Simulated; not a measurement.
**Phonon-limited resistivity of NbB2 (P6/mmm)**

How good a conductor is NbB2 (P6/mmm) when only phonons scatter, and how much computing does the answer need?

Calculated with an electronic-structure code; DFT PBEsol, scalar-relativistic, plane waves, PAW.

**Measured values to reproduce.**

“Evidence of unconventional superconductivity in the Ni-doped NbB2 system” (2018, arxiv:1810.09976) reports for NbB2, by specific heat, Debye fit (arc-melted stoichiometric polycrystal): Sommerfeld coefficient γ (normal-state electronic specific heat coefficient) 2.217 mJ/(mol K²).

This is a report of a sequence of runs, with most program output left out.

**1. Starting point**

It takes space group P6/mmm (No. 191, hexagonal). Conventional cell: a = 3.086 Å, b = 3.086 Å, c = 3.306 Å, α = 90.00°, β = 90.00°, γ = 120.00°. Nearest to Nb lie 12 B at 2.43 Å. Nearest to B lie 3 B at 1.78 Å and 6 Nb at 2.43 Å. Farther neighbours are not listed.

Structure file:

```cif
data_structure
_symmetry_space_group_name_H-M 'P6/mmm'
_symmetry_Int_Tables_number 191
_cell_length_a 3.0860
_cell_length_b 3.0860
_cell_length_c 3.3060
_cell_angle_alpha 90.000
_cell_angle_beta 90.000
_cell_angle_gamma 120.000
_cell_volume 27.27
loop_
_atom_site_label
_atom_site_type_symbol
_atom_site_symmetry_multiplicity
_atom_site_Wyckoff_symbol
_atom_site_fract_x
_atom_site_fract_y
_atom_site_fract_z
_atom_site_occupancy
Nb1 Nb 1 a 0.00000 0.00000 0.00000 1
B1 B 2 d 0.33333 0.66667 0.50000 1
```

**2. A first look on a coarse mesh**

One cheap point first: pressure, gap and cost.

The input, input.yaml:

```yaml
crystal:
  lattice:
    - [3.086, 0.0, 0.0]
    - [-1.543, 2.6725543961, 0.0]
    - [0.0, 0.0, 3.306]
  atoms:
    - { symbol: Nb, position: [0.0, 0.0, 0.0] }
    - { symbol: B, position: [0.3333333333, 0.6666666667, 0.5] }
    - { symbol: B, position: [0.6666666667, 0.3333333333, 0.5] }
kpoints:
  mp_grid: { grid: [6, 6, 6] }
hamiltonian:
  xc: pbesol
scf:
  occupations: { method: gaussian, width: 0.1 }
output:
  forces: true
  stress: true
  eigenvalues: true
```

Command:

```sh
> dft run input.yaml --threads 8 --pin off --max-ram 16384MiB --backend cpu --events-out ev --progress --plain --runs-dir out
```

The job ended after 0.86 s (8 threads of Arm Neoverse V1, shared host; peak memory 0.29 GiB; 1.7 s of CPU time).

This step gave:

- pressure: 0.6874 GPa
- volume per atom: 9.089 Å³
- metallic on mesh: yes
- gap on the k-mesh: 0 eV

The start is at 0.69 GPa on this mesh and has no gap.

**3. Relaxing cell and atoms**

Lattice constant and positions set the bands and the force constants, so the cell is relaxed first.

input.yaml: that of step 2 with these lines changed.

```diff
@@ -10,3 +10,3 @@
 kpoints:
-  mp_grid: { grid: [6, 6, 6] }
+  mp_grid: { grid: [12, 12, 10] }
 hamiltonian:
@@ -19 +19,6 @@
   eigenvalues: true
+relax:
+  adjacent_minimum: "off"
+  f_tol: 0.005
+  max_steps: 80
+  cell: { stress_tol: 0.05 }
```

Run time: 2.6 s. Hardware: 8 threads; peak memory 0.38 GiB; 13 s of CPU time.

Relaxation path:

```
step  energy less that of the first step (eV)  largest force component (eV/Å)  pressure (GPa)  volume (Å³)
   1                                   0.0000                          0.0000            0.44        27.27
   2                                  -0.0008                          0.0000            0.31        27.27
   3                                  -0.0008                          0.0000            0.00        27.30
  4*                                  -0.0008                          0.0000            0.00        27.30
```

Relaxation steps marked * repeat the geometry before them on a plane-wave basis chosen anew for their cell, so energy and pressure can jump there.

The run keeps the 24 symmetry operations that it works with, so distortions that break them were not tested.

```
conventional cell, symmetrised  before  after  change
                         a (Å)   3.086  3.094  +0.3 %
                         b (Å)   3.086  3.094  +0.3 %
                         c (Å)   3.306  3.293  -0.4 %
              volume (Å³/atom)    9.09   9.10  +0.1 %
```

Final coordinates:

```xyz
3
Lattice="3.0939 0.0000 0.0000 -1.5470 2.6794 0.0000 0.0000 0.0000 3.2926" Properties=species:S:1:pos:R:3 pbc="T T T"
Nb    0.0000    0.0000    0.0000
B     0.0000    1.7863    1.6463
B     1.5470    0.8931    1.6463
```

Numbers from this step:

```yaml
pressure: 0.001685 GPa
volume_per_atom: 9.098 Å³
```

The largest force is now zero by symmetry and the largest stress component 0.0078 GPa.

**4. Tight relaxation**

No force is left; the cell is relaxed once more with another smearing and tight thresholds.

The input, input.yaml:

```yaml
crystal:
  lattice:
    - [3.093926626, 0.0, 0.0]
    - [-1.546963313, 2.6794190555, 0.0]
    - [0.0, 0.0, 3.2926070874]
  atoms:
    - { symbol: Nb, position: [0.0, 0.0, 0.0] }
    - { symbol: B, position: [0.3333333333, 0.6666666667, 0.5] }
    - { symbol: B, position: [0.6666666667, 0.3333333333, 0.5] }
kpoints:
  mp_grid: { grid: [12, 12, 8] }
hamiltonian:
  xc: pbesol
scf:
  occupations: { method: methfessel_paxton, width: 0.2 }
output:
  forces: true
  stress: true
  eigenvalues: true
relax:
  adjacent_minimum: "off"
  f_tol: 0.001
  max_steps: 60
  cell: { stress_tol: 0.01 }
```

Wall time 1.6 s (8 threads); peak memory 0.36 GiB.

Little changed from the start: no atom moved by 0.005 Å and no cell edge by 0.1 %.

This step gave:

```
pressure        : 0.007100 GPa
volume per atom : 9.097 Å³
```

The largest force is now zero by symmetry and the largest stress component 0.0084 GPa, small enough for phonons.

**5. Lattice stability: q 2×2×2, k 6×6×6**

Couplings are defined for a stable lattice alone, so phonons come first.

The input, input.yaml:

```yaml
crystal:
  lattice:
    - [3.0924083099, 0.0, 0.0]
    - [-1.546204155, 2.6781041553, 0.0]
    - [0.0, 0.0, 3.2952782237]
  atoms:
    - { symbol: Nb, position: [0.0, 0.0, 0.0] }
    - { symbol: B, position: [0.3333333333, 0.6666666667, 0.5] }
    - { symbol: B, position: [0.6666666667, 0.3333333333, 0.5] }
kpoints:
  mp_grid: { grid: [6, 6, 6] }
hamiltonian:
  xc: pbesol
scf:
  occupations: { method: methfessel_paxton, width: 0.2 }
output:
  eigenvalues: true
phonons:
  method: dfpt
  qmesh: [2, 2, 2]
  temperatures: { t_max: 1000, t_step: 50 }
  qpath:
    path:
      - [[0.0, 0.0, 0.0], [0.5, 0.0, 0.0], [0.33333333, 0.33333333, 0.0], [0.0, 0.0, 0.0], [0.0, 0.0, 0.5], [0.5, 0.0, 0.5], [0.33333333, 0.33333333, 0.5], [0.0, 0.0, 0.5]]
      - [[0.5, 0.0, 0.5], [0.5, 0.0, 0.0]]
      - [[0.33333333, 0.33333333, 0.5], [0.33333333, 0.33333333, 0.0]]
    npoints: 10
```

The job ended after 6.2 s (8 threads; peak memory 0.44 GiB).

Numbers from this step:

```
zero point energy                                                              : 0.2626 eV/cell
share of imaginary modes in the plain interpolation between solved wavevectors : 0
highest frequency, solved or plainly interpolated                              : 814.3 cm⁻¹
Debye temperature (second moment)                                              : 977 K
```

Solved on the 2×2×2 mesh alone; all other wavevectors are interpolated. Phonon branches along the path, in cm⁻¹:

```
    point  branch 1  branch 2  branch 3  branch 4  branch 5  branch 6  branch 7  branch 8  branch 9
        Γ         0         0         0       428       428       456       534       803       803
  halfway       127       154       172       467       470       508       553       792       801
        M       148       192       202       462       512       512       704       771       778
  halfway       145       194       201       472       504       544       699       743       802
        K       143       199       199       489       489       579       709       709       814
  halfway       135       167       182       477       487       500       577       793       796
        Γ         0         0         0       428       428       456       534       803       803
  halfway        89        89       182       418       418       508       546       796       796
        A       125       125       242       407       407       558       562       788       788
  halfway       151       177       199       452       544       551       574       784       787
        L       167       174       214       497       542       589       715       725       777
  halfway       164       186       212       536       550       582       701       715       784
        H       160       205       205       566       566       586       692       692       789
  halfway       161       185       191       476       552       565       575       781       785
        A       125       125       242       407       407       558       562       788       788
jump to L       167       174       214       497       542       589       715       725       777
  halfway       159       189       203       505       528       529       710       748       777
        M       148       192       202       462       512       512       704       771       778
jump to H       160       205       205       566       566       586       692       692       789
  halfway       152       200       200       529       529       583       701       701       802
        K       143       199       199       489       489       579       709       709       814
```

Lowest modes at the softest wavevector of the mesh. The modes at q = (0.000, 0.000, 0.500) (shares of kinetic energy by element, %):

```
mode  frequency (cm⁻¹)  Nb %  B %
   1             124.8   100    0
   2             124.8   100    0
   3             241.6   100    0
   4             407.2     0  100
   5             407.2     0  100
   6             558.5     0  100
```

Displacements in mode 1 (124.8 cm⁻¹), the largest set to 1, in the home cell:
```
Nb1 0.00 1.00 0.00
B2  0.00 0.00 0.00
B3  0.00 0.00 0.00
```

Displacements in mode 4 (407.2 cm⁻¹), the largest set to 1, in the home cell (x, y, z of the real part, then of the imaginary part):
```
Nb1  0.00  0.00  0.00  0.00  0.00  0.00
B2   0.01  1.00  0.00 -0.04  0.00  0.00
B3   0.01  1.00  0.00 -0.04  0.00  0.00
```

Among the solved wavevectors the lowest mode, translations apart, is 125 cm⁻¹, so these are real on this k mesh.

**6. Coupling and resistivity: q 2×2×2, k 6×6×6, scattering 12×12×8**

A first run on coarse meshes.

input.yaml: that of step 5 with these lines changed.

```diff
@@ -27 +27,6 @@
     npoints: 10
+  electrical_resistivity:
+    mesh: [12, 12, 8]
+    temperatures: [20.0, 50.0, 80.0, 100.0, 150.0, 200.0, 273.0, 300.0, 400.0, 500.0, 600.0, 800.0]
+  superconductivity: { mesh: [12, 12, 8], eliashberg_equations: false }
+  electron_occupations: "off"
```

Wall time 23 s (8 threads); peak memory 0.59 GiB; 2.6 min of CPU time.

This step gave:

* resistivity at 300 K: 12.83 μΩ cm, mean of the axes
* coupling constant λ: 0.8162
* density of states at the Fermi level: 0.5218 states/eV a spin and cell
* log mean phonon energy ħω_log: 29.05 meV
* transport coupling constant λ_tr: 0.7811, 0.7811, 0.8213 (xx, yy, zz)
* Drude plasma energy: 7.454, 7.454, 8.225 eV (xx, yy, zz)
* resistivity times mean free path: 7.544, 7.544, 6.029 × 10⁻¹⁶ Ω m² (xx, yy, zz)
* second-moment phonon energy ħω₂: 43.03 meV

Resistivity, by row:

```
T (K)  ρ_xx (μΩ cm)     ρ_yy     ρ_zz  ρ by Ziman's lowest order, mean  ρ by relaxation times, mean  within 2 % of the coarser mesh
   20       8.82e-4  8.82e-4  6.82e-4                         0.002103                     0.001056                              no
   50        0.2372   0.2372   0.2083                           0.3635                       0.2372                              no
   80         1.248    1.248    1.114                            1.483                        1.238                              no
  100         2.181    2.181    1.945                            2.404                        2.156                              no
  150         4.776    4.776    4.233                            4.915                        4.689                              no
  200         7.559    7.559    6.663                            7.605                        7.392                              no
  273         11.81    11.81    10.34                            11.68                         11.5                              no
  300          13.4     13.4    11.71                             13.2                        13.04                              no
  400         19.23    19.23    16.71                            18.78                        18.67                              no
  500         24.92    24.92    21.58                            24.25                        24.16                              no
  600         30.45    30.45    26.31                            29.62                         29.5                              no
  800         41.14    41.14     35.5                            40.16                        39.84                              no
```

By its own test the run is not converged in the mesh. λ = 0.816 and 12.8 μΩ cm at 300 K. The run's own test puts 77 % between its two finest meshes on the component of the resistivity at 300 K that moves most, so it is not converged.

**7. Resistivity: q 3×3×2, k 9×9×6, scattering 12×12×12**

The next rung changes the q mesh, which sets the reach of the force constants and couplings; the k mesh of the density and its response; the scattering mesh, which samples the Fermi surface.

input.yaml, the sections that differ from step 6:

```yaml
kpoints:
  mp_grid: { grid: [9, 9, 6] }
phonons:
  method: dfpt
  qmesh: [3, 3, 2]
  temperatures: { t_max: 1000, t_step: 50 }
  qpath:
    path:
      - [[0.0, 0.0, 0.0], [0.5, 0.0, 0.0], [0.33333333, 0.33333333, 0.0], [0.0, 0.0, 0.0], [0.0, 0.0, 0.5], [0.5, 0.0, 0.5], [0.33333333, 0.33333333, 0.5], [0.0, 0.0, 0.5]]
      - [[0.5, 0.0, 0.5], [0.5, 0.0, 0.0]]
      - [[0.33333333, 0.33333333, 0.5], [0.33333333, 0.33333333, 0.0]]
    npoints: 10
  electrical_resistivity:
    mesh: [12, 12, 12]
    temperatures: [20.0, 50.0, 80.0, 100.0, 150.0, 200.0, 273.0, 300.0, 400.0, 500.0, 600.0, 800.0]
  superconductivity: { mesh: [12, 12, 12] }
# crystal, hamiltonian, scf, output: as in step 6
```

It took 50 s on 8 threads; peak memory 0.76 GiB; 5.8 min of CPU time.

This step gave:

```yaml
zero_point_energy: 0.2594 eV/cell
highest_frequency_solved_or_plainly_interpolated: 824.4 cm⁻¹
debye_temperature_second_moment: 961 K
resistivity_at_300_k: 13.57 μΩ cm, mean of the axes
coupling_constant_lambda: 0.9273
density_of_states_at_the_fermi_level: 0.5126 states/eV a spin and cell
log_mean_phonon_energy_omega_log: 24.16 meV
transport_coupling_constant_lambda_tr: 0.8501, 0.8501, 0.946 (xx, yy, zz)
drude_plasma_energy: 7.39, 7.39, 8.565 eV (xx, yy, zz)
resistivity_times_mean_free_path: 7.789, 7.789, 5.592 × 10⁻¹⁶ Ω m² (xx, yy, zz)
second_moment_phonon_energy_omega: 39.47 meV
```

Some points of the scattering mesh along the symmetry lines, up to three branches each (those of largest λ), at most 39 rows; the frequencies are those of the scattering step, which can differ from the solved and plainly interpolated ones; single rows converge slowly. Mode couplings:

```
    q1      q2      q3  branch  ħω (meV)     λ_q  half width (meV)
  0.25    0.25       0       1     23.56   0.129             0.116
  0.25    0.25       0       3     28.68   0.237             0.314
  0.25    0.25       0       4     59.66  0.0662              0.38
     0       0     0.5       1     17.45   0.507             0.249
     0       0     0.5       2     17.45   0.507             0.249
     0       0     0.5       3     28.27   0.336             0.433
0.3333  0.3333     0.5       1      6.05    16.4             0.966
0.3333  0.3333     0.5       2     28.69   0.219              0.29
0.3333  0.3333     0.5       3     28.69   0.219              0.29
   0.5       0  0.1667       1     22.15  0.0627            0.0495
   0.5       0  0.1667       2     23.66   0.133              0.12
   0.5       0  0.1667       3     30.26   0.187             0.276
0.3333  0.3333       0       1     23.76   0.121              0.11
0.3333  0.3333       0       2     27.69   0.141             0.174
0.3333  0.3333       0       3     27.69   0.141             0.174
```

By its own test the run is not converged in the mesh. λ = 0.927 and 13.6 μΩ cm at 300 K, against 0.816 and 12.8 in the run with q 2×2×2, k 6×6×6, scattering 12×12×8 (+13.6 % and +5.8 %). The run's own test puts 73 % between its two finest meshes on the component of the resistivity at 300 K that moves most, more than that change. By the run's own test λ moves by 17 % between its two finest scattering meshes.

**8. Resistivity: q 3×3×3, k 12×12×9, scattering 18×18×12**

The next rung changes the q mesh, which sets the reach of the force constants and couplings; the k mesh of the density and its response; the scattering mesh, which samples the Fermi surface; the phonon self-energy between the q points, now taken in.

input.yaml: that of step 7 with these lines changed.

```diff
@@ -10,3 +10,3 @@
 kpoints:
-  mp_grid: { grid: [9, 9, 6] }
+  mp_grid: { grid: [12, 12, 9] }
 hamiltonian:
@@ -19,3 +19,3 @@
   method: dfpt
-  qmesh: [3, 3, 2]
+  qmesh: [3, 3, 3]
   temperatures: { t_max: 1000, t_step: 50 }
@@ -28,4 +28,4 @@
   electrical_resistivity:
-    mesh: [12, 12, 12]
+    mesh: [18, 18, 12]
     temperatures: [20.0, 50.0, 80.0, 100.0, 150.0, 200.0, 273.0, 300.0, 400.0, 500.0, 600.0, 800.0]
-  superconductivity: { mesh: [12, 12, 12] }
+  superconductivity: { mesh: [18, 18, 12] }
```

Elapsed: 4.6 min, on 8 threads; peak memory 3.4 GiB; 35 min of CPU time.

Numbers from this step:

```
zero point energy                                 : 0.2679 eV/cell
highest frequency, solved or plainly interpolated : 827 cm⁻¹
Debye temperature (second moment)                 : 985 K
resistivity at 300 K                              : 9.348 μΩ cm, mean of the axes
coupling constant λ                               : 0.6761
density of states at the Fermi level              : 0.4986 states/eV a spin and cell
log mean phonon energy ħω_log                     : 32.71 meV
transport coupling constant λ_tr                  : 0.6403, 0.6403, 0.6906 (xx, yy, zz)
Drude plasma energy                               : 7.875, 7.875, 8.506 eV (xx, yy, zz)
resistivity times mean free path                  : 6.972, 6.972, 5.914 × 10⁻¹⁶ Ω m² (xx, yy, zz)
second-moment phonon energy ħω₂                   : 45.80 meV
```

By its own test the run is not converged in the mesh. λ = 0.676 and 9.35 μΩ cm at 300 K, against 0.927 and 13.6 in the run with q 3×3×2, k 9×9×6, scattering 12×12×12 (-27.1 % and -31.1 %). N(E_F) moves by -2.7 % and the coupling-weighted phonon energy by +16.1 %; λ goes as N/ω², which would give -27.8 % if the matrix elements stayed. The run's own test puts 33 % between its two finest meshes on the component of the resistivity at 300 K that moves most, more than that change.

[end of part 1 of 2]

[Logs are printed without paths, hosts, clocks, repeated set-up lines and the standing remarks that a program may print on its own settings, such as how far it seeks lower states.]

[Hosts, paths, dates, database ids (printed as entryN), source tags and the programs' standing remarks are cut or masked in the printed files.]
